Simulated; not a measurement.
# Static dielectric constant and longitudinal phonon frequencies of layered KLuO₂ along the c axis

In an ionic crystal the transverse lattice frequencies mark where infrared absorption is strong, and the longitudinal frequencies mark where the bands of high reflectivity end. Anyone who designs an infrared filter or models the coupling of electrons to the lattice needs both, together with the static dielectric constant. KLuO₂ in the R-3m structure, with planes of K, Lu and O stacked along c, has two polar modes along that axis. We ask what their frequencies and strengths imply, and what is lost if each mode is treated as though the other were absent.

## From driven oscillators to ε(ω)

Let Q_j be the normal coordinate of polar mode j, ω_j its transverse frequency and p_j its mode charge. In the harmonic approximation and without damping, a macroscopic field E along c drives it as

Q̈_j = −ω_j² Q_j + p_j E

The displacement adds p_j Q_j/Ω to the polarisation, where Ω without an index is the cell volume. For a field of frequency ω, Q_j = p_j E/(ω_j² − ω²). Adding the electronic response, taken as constant, gives

ε(ω) = ε∞ + Σ Ω_j²/(ω_j² − ω²), with Ω_j² = S_j e²/(ε₀ Ω u)

Here S_j is p_j² in units of e²/u, and Ω_j with an index is an ionic plasma frequency. The static constant is ε(0).

A longitudinal mode has D = 0 with E ≠ 0, so its frequency is a zero of ε(ω). Just above each transverse frequency ε starts from −∞, and it rises to +∞ at the next one, or to ε∞ after the last. One zero therefore follows each transverse frequency. For two modes, clearing the denominators gives a quadratic equation in ω²:

ω⁴ − σω² + ρ = 0

σ = ω₁² + ω₂² + (Ω₁² + Ω₂²)/ε∞

ρ = ω₁² ω₂² ε(0)/ε∞

The last line is the generalised Lyddane–Sachs–Teller relation. If the other mode is dropped from ε(ω), what remains is the isolated-mode formula

ω_L² = ω_j² + Ω_j²/ε∞

## The input

| quantity | symbol | value | unit | origin |
| --- | --- | --- | --- | --- |
| volume of the primitive cell | Ω | 57.506 | Å³ | computed [1] |
| electronic dielectric constant along this axis | ε_∞ | 3.376 | – | computed [1] |
| transverse frequency of polar mode 1 | ω_1 | 216.4 | cm⁻¹ | computed [1] |
| oscillator strength of mode 1, the squared mode charge (Σ Z* e/√M)² | S_1 | 0.1416 | e²/u | computed [1] |
| transverse frequency of polar mode 2 | ω_2 | 356.0 | cm⁻¹ | computed [1] |
| oscillator strength of mode 2, the squared mode charge (Σ Z* e/√M)² | S_2 | 0.4337 | e²/u | computed [1] |

[1] Computed: unnamed code, DFT LDA, scalar-relativistic, plane waves, PAW.

Constants: e = 1.6022×10⁻¹⁹ C; u = 1.6605×10⁻²⁷ kg; e^2/4πε_0 = 14.4 eV Å; c = 2.9979×10⁸ m/s.

The material values are computed in the local density approximation (LDA). The starting structure came from the Materials Project, and it need not be the stable polymorph.

The runs behind the computed values (settings):

| task | program | k mesh | cutoff | occupations | volume an atom (Å³) | gap on the mesh (eV) |
| --- | --- | --- | --- | --- | --- | --- |
| phonons by linear response | unnamed code | 9×9×9 | 420 eV | fixed | 14.377 | 3.55 |

The computed gap is far above the phonon energies, which justifies a constant ε∞.

## The numbers

**Conversion factor.** With frequencies as wavenumbers, strengths in e²/u and volumes in Å³, the factor is

K = e²/[ε₀ u Å³ (2πc)²]

In the numerator, 4π × 14.4 eV Å is e²/ε₀, and 1.6022×10⁻¹⁹ turns eV into J. The factor 10⁻²⁰ turns Å² into m², and the factor 100 puts c in cm/s.

K = 4π × 14.4 × 1.6022×10⁻¹⁹ / (1.6605×10⁻²⁷ × 10⁻²⁰) / (2π × 2.9979×10⁸ × 100)²

K = 4.9210×10⁷ cm⁻² Å³ u/e²

**Ionic plasma frequencies.** From Ω_j² = K S_j/Ω,

Ω₁² = 4.9210×10⁷ × 0.1416/57.506 = 1.212×10⁵ cm⁻²

Ω₂² = 4.9210×10⁷ × 0.4337/57.506 = 3.711×10⁵ cm⁻²

**Static constant.**

ε(0) = 3.376 + 1.212×10⁵/216.4² + 3.711×10⁵/356.0²

ε(0) = 3.376 + 2.588 + 2.928 = 8.892

Mode 1 has about a third of the strength of mode 2, but its lower frequency brings its contribution almost level.

**The stronger mode alone.**

ω_L2(alone) = √(356.0² + 3.711×10⁵/3.376) = 486.5 cm⁻¹

**Both modes in one field.**

σ = 216.4² + 356.0² + (1.212×10⁵ + 3.711×10⁵)/3.376 = 3.1939×10⁵ cm⁻²

ρ = 216.4² × 356.0² × 8.892/3.376 = 1.5632×10¹⁰ cm⁻⁴

√(σ² − 4ρ) = 1.987×10⁵ cm⁻²

ω_L1 = √[(3.1939×10⁵ − 1.987×10⁵)/2] = 245.7 cm⁻¹

ω_L2 = √[(3.1939×10⁵ + 1.987×10⁵)/2] = 509.0 cm⁻¹

Each zero lies where it must, above its transverse frequency and, for the first, below the next. Putting the roots back into the product relation gives

3.376 × (245.7/216.4 × 509.0/356.0)² = 8.897

This agrees with ε(0) within rounding. Since ρ was built from ε(0), it checks only the extraction of the roots.

## What the comparison shows

| quantity | model | reference value | unit | model less reference |
| --- | --- | --- | --- | --- |
| strongest mode taken alone, against the diagonalisation of the dynamical matrix with the macroscopic field (longitudinal mode next above it) | 486.5 | 509.0 (a) | cm⁻¹ | −22 (−4.4 %) |
| highest zero of ε(ω), against the diagonalisation of the dynamical matrix with the macroscopic field | 509.0 | 509.0 (a) | cm⁻¹ | 0 (+0.0 %) |
| static dielectric constant, against the relaxed-ion tensor of the same run | 8.892 | 8.892 (a) | – | 0 (+0.0 %) |

(a) Full calculation, as in [1].

The reference is a calculation from the same run, not a measurement. The zeros of ε(ω) and the diagonalisation with the macroscopic field are the same problem in two forms, and the static constant is the same sum. Those two agreements confirm units and bookkeeping only.

The isolated-mode result is a real approximation, and it falls 22.5 cm⁻¹ short. The cause can be shown by rewriting ε(ω) = 0 exactly for the upper root:

ω_L2² = ω₂² + Ω₂²/[ε∞ + Ω₁²/(ω₁² − ω_L2²)]

At ω_L2 mode 1 is driven above its resonance and moves against the force. It reduces the screening below ε∞, and the frequency rises. For the lower root the roles are exchanged: mode 2 is driven below its resonance, adds to the screening and lowers the frequency.

The lower mode suffers more. The two isolated estimates, squared, also add up to σ, so the lower square is too high by exactly as much as the upper one is too low. An error in ω² becomes an error in ω on division by about 2ω, and the lower frequency is about half the upper. Mode 1 alone would thus come out roughly 40 cm⁻¹ too high, about a sixth of its value.

This is the regime where the formula should fail. It is first-order perturbation theory in the macroscopic field, and Ω₂²/ε∞, about 1.1×10⁵ cm⁻², exceeds the spacing of the squared transverse frequencies, about 0.8×10⁵ cm⁻².

For light polarised along c, the undamped model has ε negative, and hence total reflection, from 216.4 to 245.7 cm⁻¹ and from 356.0 to 509.0 cm⁻¹. The isolated treatment would trim the upper band modestly but make the lower one more than twice as wide as it should be. Damping rounds the edges of both.

## How far to trust the values for a real crystal

Each ionic term in ε(0) varies as 1/ω_j². Suppose the LDA frequencies are in doubt by 5 %; each term is then in doubt by about 0.3. LDA tends to shorten bonds and raise frequencies, which makes ε(0) too small; it also tends to overestimate ε∞, which acts the other way. The net sign is not settled by this argument. An ε∞ too large by 5 % would lower ω_L2 by a little over 1 %, less than the error of the isolated-mode formula.

The cell is held fixed in the calculation, but this costs nothing here: R-3m has a centre of inversion, so there is no piezoelectric strain to add. The results hold for fields along c only; a powder or ceramic also samples the in-plane modes.

## A neighbouring quantity

The same law gives the frequencies at which ε(ω) equals one rather than zero. There an undamped crystal in air reflects nothing at normal incidence, and a measured spectrum shows a minimum above each reflection band. With the transverse frequencies known, the zeros fix only the ratios Ω_j²/ε∞, whereas these minima fix Ω_j²/(ε∞ − 1). Measuring both would test the computed oscillator strengths and the electronic constant separately.

Measured cost of this study's runs, whether or not they are used above (LDA, KLuO2, 4 atoms, k-mesh 9×9×9, cutoff 420 eV), all on 2 threads of AMD EPYC 9R45 (Zen 5), shared host:

| run | runs | wall time |
| --- | --- | --- |
| cell relaxation | 3 | 9.7 to 15 s each |
| DFPT phonons | 1 | 2.5 min |
